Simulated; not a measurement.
# EuSi2Pd2: parallel and opposed starts

Aim: find out whether EuSi2Pd2 carries moments, and which collinear order costs least.

Method: PBEsol with U = 6 eV on Eu f; plane-wave spin-polarised DFT, collinear, default PAW files, self-consistent single point.

## (1) The structure

Symmetry: I4/mmm, No. 139, tetragonal system. Conventional cell: a = 4.237 Å, b = 4.237 Å, c = 9.953 Å, α = 90.00°, β = 90.00°, γ = 90.00°. Nearest to Eu lie 10 Si at 3.23 to 3.77 Å and 8 Pd at 3.27 Å. Nearest to Si lie 1 Si at 2.42 Å and 4 Pd at 2.47 Å and 5 Eu at 3.23 to 3.77 Å. Pd has 4 Si at 2.47 Å and 4 Pd at 3.00 Å and 4 Eu at 3.27 Å nearest. Farther neighbours are not listed.

## (2) Start 1: ferro +

The first start has every moment pointing the same way.

Contents of input.yaml:

```yaml
crystal:
  lattice:
    - [-2.1183862774, 2.1183862774, 4.9763781009]
    - [2.1183862774, -2.1183862774, 4.9763781009]
    - [2.1183862774, 2.1183862774, -4.9763781009]
  atoms:
    - { symbol: Eu, position: [0.0, 0.0, 0.0], spin: 7.0 }
    - { symbol: Si, position: [0.62154716, 0.62154716, 0.0] }
    - { symbol: Si, position: [0.37845284, 0.37845284, 0.0] }
    - { symbol: Pd, position: [0.25, 0.75, 0.5] }
    - { symbol: Pd, position: [0.75, 0.25, 0.5] }
magnetization:
  spin_polarized: true
kpoints:
  mp_grid: { grid: [12, 12, 12] }
hamiltonian:
  xc: pbesol
  hubbard:
    sites: [{ species: Eu, l: f, u_eff: 6.0 }]
    projectors: ortho-atomic
scf:
  occupations: { method: fermi_dirac, width: 0.05 }
  lower_state_search: "off"
checkpoint:
  write: ground.run
  compress: false
  write_wavefunctions: false
  write_every: 100000
```

On the command line:

```bash
> dft run input.yaml --threads 4 --pin off --max-ram 15360MiB --backend cpu --events-out ev --progress --plain --runs-dir out
```

Numbers of over 12 decimals in the logs are rounded to 6 here.

Output:

```text
Engine: dft, aarch64-unknown-linux-gnu
Pseudopotentials: kind: paw
Pseudopotential: Eu, paw, valence charge 17, recommended cutoff 420 eV (normal), Eu.paw
Pseudopotential: Si, paw, valence charge 4, recommended cutoff 420 eV (normal), Si.paw
Pseudopotential: Pd, paw, valence charge 18, recommended cutoff 420 eV (normal), Pd.paw
Functional definition: PBEsol
  exchange = pbesol_x
  correlation = pbesol_c
Crystal: 5 atoms, lattice volume = 89.327 Å³
Basis set: ecut = 420 eV, 1729 PW (Γ)
Bands: 41, of which v1, the nominal top of the filled ones, is band 31 counted from 1 (30 counted from 0)
Symmetry: 16 space group operations
Space group: I4/mmm (ITA 139), of the structure as read, at distance tolerance 4.5e-5 Å
Magnetic group: BNS 139.531 (UNI 1191), of the structure as read, at distance tolerance 4.5e-5 Å
k-points: 163 of 1728
Non-local potential: Eu, projectors of the file, l = 0: 3, l = 1: 2, l = 2: 2, l = 3: 3
Non-local potential: Si, projectors of the file, l = 0: 2, l = 1: 2, l = 2: 2
Non-local potential: Pd, projectors of the file, l = 0: 2, l = 1: 2, l = 2: 2, l = 3: 1
PAW form: soft (Blöchl's): semilocal exchange-correlation on the pseudo side does not see the compensation charge
PAW frozen core: Eu, regenerated for the run's functional, and the local potential with it (the file was generated under x = pbe(κ = 0.804, μ = 0.219515), c = pbe(β = 0.066725))
PAW frozen core: Si, regenerated for the run's functional, and the local potential with it (the file was generated under x = pbe(κ = 0.804, μ = 0.219515), c = pbe(β = 0.066725))
PAW frozen core: Pd, regenerated for the run's functional, and the local potential with it (the file was generated under x = pbe(κ = 0.804, μ = 0.219515), c = pbe(β = 0.066725))
PAW one-centre angular grid: Eu, 590 points (default); XC on 64 Gauss nodes
PAW one-centre angular grid: Si, 110 points (default); XC on 64 Gauss nodes
PAW one-centre angular grid: Pd, 590 points (default); XC on 64 Gauss nodes
Initial density: superposition of atomic densities (chi_scale 0.1, normalization cell)
Starting moments: Σ|m| = 7 μB on 1 of 5 sites
Initial wavefunctions: pseudopotential atomic-orbital guess
Functional: x = pbesol(κ = 0.804, μ = 0.123457), c = pbesol(β = 0.046)
SCF iter   1: F=—  HF=-23733.821030 eV  |F-HF|=—  |Δ(HF+E_count)|=         —  Δρ=2.48e-1 (↑2.48e-1 ↓1.98e-1)  dr2=8.81e1  dr2_m=2.96e1  M=7.484 μB ∫|m|=7.839 μB  β_m=1.00  ethr=3.10e-3  ⟨swp⟩=6.5  Hψ=53079  notcnv=0
preconditioner: auto → Kerker (q_TF=auto, 2.560 Å⁻¹)  [metal: Δε(μ)=0.007 eV  Ē_g=9.139 eV  σ=0.050 eV  W_gap=0.03  n_scr=32 (ndim 8)  ℏωp=25.8 eV  f_vac=0.000  D(μ)=2.20/eV (n_scr^D=14)]
spin=Collinear: Kerker preconditioning applied to the charge; magnetization (m = ρ↑ − ρ↓) channel mixes plain (no charge-response kernel on spin).
SCF iter   2: F=—  HF=-23717.178481 eV  |F-HF|=—  |Δ(HF+E_count)|=    1.66e1  Δρ=4.44e-2 (↑4.44e-2 ↓3.08e-2)  dr2=5.02e0  dr2_m=5.67e-1  M=7.222 μB ∫|m|=7.326 μB  β_m=1.00  ethr=3.10e-3  ⟨swp⟩=4.0  Hψ=35915  notcnv=0  defer=1010
SCF iter   3: F=—  HF=-23719.307274 eV  |F-HF|=—  |Δ(HF+E_count)|=    2.13e0  Δρ=1.98e-2 (↑1.98e-2 ↓1.45e-2)  dr2=9.12e-1  dr2_m=2.95e-2  M=7.226 μB ∫|m|=7.267 μB  β_m=1.00  ethr=3.10e-3  ⟨swp⟩=3.7  Hψ=24562  notcnv=0  defer=1099
SCF iter   4: F=—  HF=-23721.201613 eV  |F-HF|=—  |Δ(HF+E_count)|=    1.89e0  Δρ=1.82e-2 (↑1.82e-2 ↓5.68e-3)  dr2=3.25e-1  dr2_m=6.48e-2  M=7.128 μB ∫|m|=7.159 μB  β_m=0.30  ethr=1.50e-3  ⟨swp⟩=4.3  Hψ=28890  notcnv=0  defer=1112
SCF iter   5: F=—  HF=-23723.295961 eV  |F-HF|=—  |Δ(HF+E_count)|=    2.09e0  Δρ=4.42e-3 (↑2.71e-3 ↓4.42e-3)  dr2=3.28e-2  dr2_m=5.96e-3  M=7.207 μB ∫|m|=7.235 μB  β_m=1.00  ethr=5.33e-4  ⟨swp⟩=3.3  Hψ=24346  notcnv=0  defer=1015
SCF iter   6: F=—  HF=-23724.014144 eV  |F-HF|=—  |Δ(HF+E_count)|=   7.18e-1  Δρ=2.17e-3 (↑1.97e-3 ↓2.17e-3)  dr2=2.05e-2  dr2_m=2.90e-4  M=7.215 μB ∫|m|=7.240 μB  β_m=1.00  ethr=5.37e-5  ⟨swp⟩=2.5  Hψ=22800  notcnv=0  defer=1012
SCF iter   7: F=—  HF=-23724.346331 eV  |F-HF|=—  |Δ(HF+E_count)|=   3.32e-1  Δρ=3.43e-3 (↑3.43e-3 ↓7.49e-4)  dr2=6.18e-3  dr2_m=3.30e-3  M=7.189 μB ∫|m|=7.214 μB  β_m=0.30  ethr=3.36e-5  ⟨swp⟩=2.8  Hψ=23429  notcnv=0  defer=1012
SCF iter   8: F=—  HF=-23724.469419 eV  |F-HF|=—  |Δ(HF+E_count)|=   1.23e-1  Δρ=1.84e-3 (↑1.84e-3 ↓7.72e-4)  dr2=1.23e-3  dr2_m=1.28e-3  M=7.196 μB ∫|m|=7.221 μB  β_m=0.30  ethr=1.01e-5  ⟨swp⟩=2.0  Hψ=20174  notcnv=0  defer=1007
SCF iter   9: F=—  HF=-23724.531245 eV  |F-HF|=—  |Δ(HF+E_count)|=   6.18e-2  Δρ=9.52e-4 (↑9.52e-4 ↓8.86e-4)  dr2=2.84e-4  dr2_m=6.54e-4  M=7.198 μB ∫|m|=7.223 μB  β_m=0.30  ethr=2.02e-6  ⟨swp⟩=2.2  Hψ=21072  notcnv=0  defer=1008
Mixer restart at iter 9: flushing history
spin-set hold released at iteration 9 (site moments contracting): the magnetisation degrees of freedom join the quasi-Newton model from the next iteration; the mixer history was flushed
SCF iter  10: F=—  HF=-23724.560780 eV  |F-HF|=—  |Δ(HF+E_count)|=   2.95e-2  Δρ=8.27e-4 (↑5.69e-4 ↓8.27e-4)  dr2=8.23e-5  dr2_m=3.85e-4  M=7.201 μB ∫|m|=7.225 μB  β_m=0.65  ethr=4.65e-7  ⟨swp⟩=2.4  Hψ=20774  notcnv=0  defer=1008
SCF iter  11: F=—  HF=-23724.591281 eV  |F-HF|=—  |Δ(HF+E_count)|=   3.05e-2  Δρ=1.57e-3 (↑1.57e-3 ↓3.31e-4)  dr2=1.61e-3  dr2_m=6.55e-4  M=7.198 μB ∫|m|=7.222 μB  β_m=0.49  ethr=1.35e-7  ⟨swp⟩=3.4  Hψ=33437  notcnv=0  defer=1007
SCF iter  12: F=—  HF=-23724.590750 eV  |F-HF|=—  |Δ(HF+E_count)|=   5.31e-4  Δρ=3.26e-4 (↑3.26e-4 ↓2.63e-4)  dr2=4.01e-6  dr2_m=7.07e-5  M=7.203 μB ∫|m|=7.227 μB  β_m=0.75  ethr=1.35e-7  ⟨swp⟩=2.7  Hψ=26565  notcnv=0  defer=1008
SCF iter  13: F=—  HF=-23724.590790 eV  |F-HF|=—  |Δ(HF+E_count)|=   4.01e-5  Δρ=1.58e-4 (↑1.58e-4 ↓6.88e-5)  dr2=5.97e-6  dr2_m=1.05e-5  M=7.204 μB ∫|m|=7.227 μB  β_m=0.87  ethr=6.58e-9  ⟨swp⟩=2.1  Hψ=19923  notcnv=0  defer=1008
SCF iter  14: F=—  HF=-23724.590791 eV  |F-HF|=—  |Δ(HF+E_count)|=   1.17e-6  Δρ=1.88e-5 (↑1.88e-5 ↓1.59e-5)  dr2=1.26e-6  dr2_m=8.56e-9  M=7.204 μB ∫|m|=7.228 μB  β_m=0.72  ethr=6.58e-9  ⟨swp⟩=2.2  Hψ=18679  notcnv=0  defer=1008
iter 15 met the thresholds in force, and the SCF goes on: an eigenvalue changes by 1.05 meV, over its tolerance of 0.50 meV (output.eigenvalues, Limitations)
SCF iter  15: F=-23724.590791 eV  HF=-23724.590791 eV  |F-HF|=2.98e-8  |Δ(HF+E_count)|=   2.18e-7  Δρ=4.73e-6 (↑4.73e-6 ↓4.51e-6)  dr2=4.20e-8  dr2_m=5.68e-9  M=7.204 μB ∫|m|=7.228 μB  β_m=0.79  ethr=1.64e-10  ⟨swp⟩=12.3  Hψ=65753  notcnv=0
SCF iter  16: F=-23724.590791 eV  HF=-23724.590791 eV  |F-HF|=9.64e-10  |Δ(HF+E_count)|=  4.91e-10  Δρ=1.33e-6 (↑1.33e-6 ↓1.06e-6)  dr2=9.09e-10  dr2_m=9.17e-10  M=7.205 μB ∫|m|=7.228 μB  ethr=6.88e-11  ⟨swp⟩=1.2  Hψ=33475  notcnv=0
SCF 1 converged in 16 iterations: F = -23724.590791 eV  dr2 = 9.09e-10
  greatest PAW one-centre occupation: 1.000 electrons in one spin orbital (limit 2), on the Eu atom at site 0 (counted from 0), in its partial waves of l = 0
SCF converged after 16 iterations
an eigenvalue changed by more than its tolerance at an iteration that met the thresholds in force, so the SCF went on 1 time: the last check found none over its tolerance
Magnetization: 7.2046 μB (34.1023 up, 26.8977 down)
Absolute magnetization: 7.2296 μB (∫|ρ↑−ρ↓|, with the PAW one-centre terms)
Spin contamination: 0.0419 ħ² per cell (⟨S²⟩ above its minimum at these occupations)
Per-site moments (μB) at R_I (Å): [(6.888118, 1.332737), (0.00582538, 0.998027), (0.00582538, 0.998027), (0.024463, 1.020637), (0.024463, 1.020637)]
Free energy (F): -23724.590791 eV
Harris-Foulkes:  -23724.590791 eV  (|F-HF|=9.64e-10)
Internal energy: -23724.564795 eV  (E = F + TS)
E sigma→0 (E₀):  -23724.577793 eV
Entropy (-TS):   -0.025996 eV (-5.199 meV/atom)
Fermi energy:    14.051553 eV
--- Per-component energies (eV) ---
  E_band       = -398.046683
  E_kinetic    = 1464.736293
  E_local      = -7019.439386  (includes V_loc(G=0)·N_el)
  E_nonlocal   = 965.372334
  E_hartree    = 2912.183721
  E_xc         = -624.358017
  E_vxc        = -723.320695  (∫ρ·V_xc dr)
  E_hubbard    = 0.315215  (on-site DFT+U / exact-exchange correction)
  E_vhub       = -20.117517  (the Hubbard potential's part of the band-sum identity)
  E_paw        = -14655.761370  (= ΣΔE_a)
  E_vpaw       = -889.645553  (= ΣTr[D̂ρ^β])
  E_aug_tail   = 0.000428  (compensation charges beyond the density's cutoff)
  E_ewald      = -6768.869014
  E_core_change = 1.255001  (= ΣΔE_core)
  E_smearing   = -0.025996  (= −TS)
  E_closure    = 0.000000  (closes the sum)
  Σ components = -23724.590791   (vs F -23724.590791, Δ=0.00e0)
Occupation matrices written to <dir>
```

Elapsed: 39 s, on 4 threads of Arm Neoverse V1, shared host; peak memory 1.2 GiB.

Reading the cycles: dr2 is the Hartree energy of the density residual (eV), the measure of convergence; HF is the Harris–Foulkes estimate of the energy, which meets the free energy F at convergence.

Site moment by atom:

```
atom  site moment (μB)
 Eu1              6.89
 Si2              0.01
 Si3              0.01
 Pd4              0.02
 Pd5              0.02
```

The run ends ferromagnetic, with moments up to 6.89 μB.

## (3) Start 2: antiferro q=(0,0,1/2) +−

Wavevectors q are in fractions of the reciprocal vectors of the first cell as typed.

Now an order with opposed moments, at the same cutoff and smearing.

The cell is doubled to 10 atoms to hold this order.

input.yaml, the sections that differ from step 2:

```yaml
crystal:
  lattice:
    - [-2.1183862774, 2.1183862774, 4.9763781009]
    - [2.1183862774, -2.1183862774, 4.9763781009]
    - [4.2367725548, 4.2367725548, -9.9527562018]
  atoms:
    - { symbol: Eu, position: [0.0, 0.0, 0.0], spin: 7.0 }
    - { symbol: Eu, position: [0.0, 0.0, 0.5], spin: -7.0 }
    - { symbol: Si, position: [0.62154716, 0.62154716, 0.0] }
    - { symbol: Si, position: [0.62154716, 0.62154716, 0.5] }
    - { symbol: Si, position: [0.37845284, 0.37845284, 0.0] }
    - { symbol: Si, position: [0.37845284, 0.37845284, 0.5] }
    - { symbol: Pd, position: [0.25, 0.75, 0.25] }
    - { symbol: Pd, position: [0.25, 0.75, 0.75] }
    - { symbol: Pd, position: [0.75, 0.25, 0.25] }
    - { symbol: Pd, position: [0.75, 0.25, 0.75] }
kpoints:
  mp_grid: { grid: [12, 12, 6] }
# magnetization, hamiltonian, scf, checkpoint: as in step 2
```

Output:

```text
[...]
Crystal: 10 atoms, lattice volume = 178.654 Å³
Basis set: ecut = 420 eV, 3475 PW (Γ)
Bands: 82, of which v1, the nominal top of the filled ones, is band 61 counted from 1 (60 counted from 0)
Symmetry: 8 space group operations
[...]
k-points: 154 of 864
[...]
Starting moments: Σ|m| = 14 μB on 2 of 10 sites
Starting magnetic order: antiferromagnet; a translation exchanges its spin sublattices: spin-degenerate at every k-point
[...]
SCF iter   1: F=—  HF=-47467.827412 eV  |F-HF|=—  |Δ(HF+E_count)|=         —  Δρ=2.24e-1 (↑2.24e-1 ↓2.24e-1)  dr2=1.77e2  dr2_m=5.92e1  M=0.000 μB ∫|m|=15.698 μB  β_m=1.00  ethr=3.10e-3  ⟨swp⟩=5.5  Hψ=48692  notcnv=0  defer=321
[...]
SCF iter  16: F=-47449.190109 eV  HF=-47449.190109 eV  |F-HF|=1.87e-9  |Δ(HF+E_count)|=   9.50e-9  Δρ=7.96e-7 (↑7.96e-7 ↓7.96e-7)  dr2=1.00e-9  dr2_m=6.75e-10  M=0.000 μB ∫|m|=14.401 μB  ethr=7.07e-11  ⟨swp⟩=1.2  Hψ=30906  notcnv=0
SCF 1 converged in 16 iterations: F = -47449.190109 eV  dr2 = 1.00e-9
[...]
SCF converged after 16 iterations
[...]
Magnetization: 0.0000 μB (61.0000 up, 61.0000 down)
Absolute magnetization: 14.4115 μB (∫|ρ↑−ρ↓|, with the PAW one-centre terms)
[...]
Per-site moments (μB) at R_I (Å): [(6.885496, 1.332737), (-6.885496, 1.332737), (-0.000847301, 0.998027), (0.000847301, 0.998027), (-0.000847301, 0.998027), (0.000847301, 0.998027), (-1.6768555777857497e-16, 1.020637), (-6.59534269649535e-17, 1.020637), (6.60304811137595e-17, 1.020637), (-2.866386117350543e-16, 1.020637)]
Free energy (F): -47449.190109 eV
[...]
Internal energy: -47449.138573 eV  (E = F + TS)
E sigma→0 (E₀):  -47449.164341 eV
Entropy (-TS):   -0.051536 eV (-5.154 meV/atom)
Fermi energy:    14.050834 eV
[...]
Occupation matrices written to <dir>
```

Run time: 78 s. Hardware: 4 threads; peak memory 3.3 GiB.

Site moment by atom:

```
atom  site moment (μB)
 Eu1              6.89
 Eu2             -6.89
 Si3              0.00
 Si4              0.00
 Si5              0.00
 Si6              0.00
 Pd7              0.00
 Pd8              0.00
 Pd9              0.00
Pd10              0.00
```

The run ends antiferromagnetic, with moments up to 6.89 μB, 0.853 meV an atom below the first run in free energy.

(Part 1 of 2 ends here.)

[Logs and program files are shortened in this print: banners, set-up blocks, solver, clock and traceback lines can be left out without a mark of their own.]

[Logs are printed without paths, hosts, clocks, repeated set-up lines and the standing remarks that a program may print on its own settings, such as how far it seeks lower states.]

[Hosts, paths, dates, database ids (printed as entryN), source tags and the programs' standing remarks are cut or masked in the printed files.]

[Where a cell is said to come from a database of computed structures, the database is the Materials Project.]
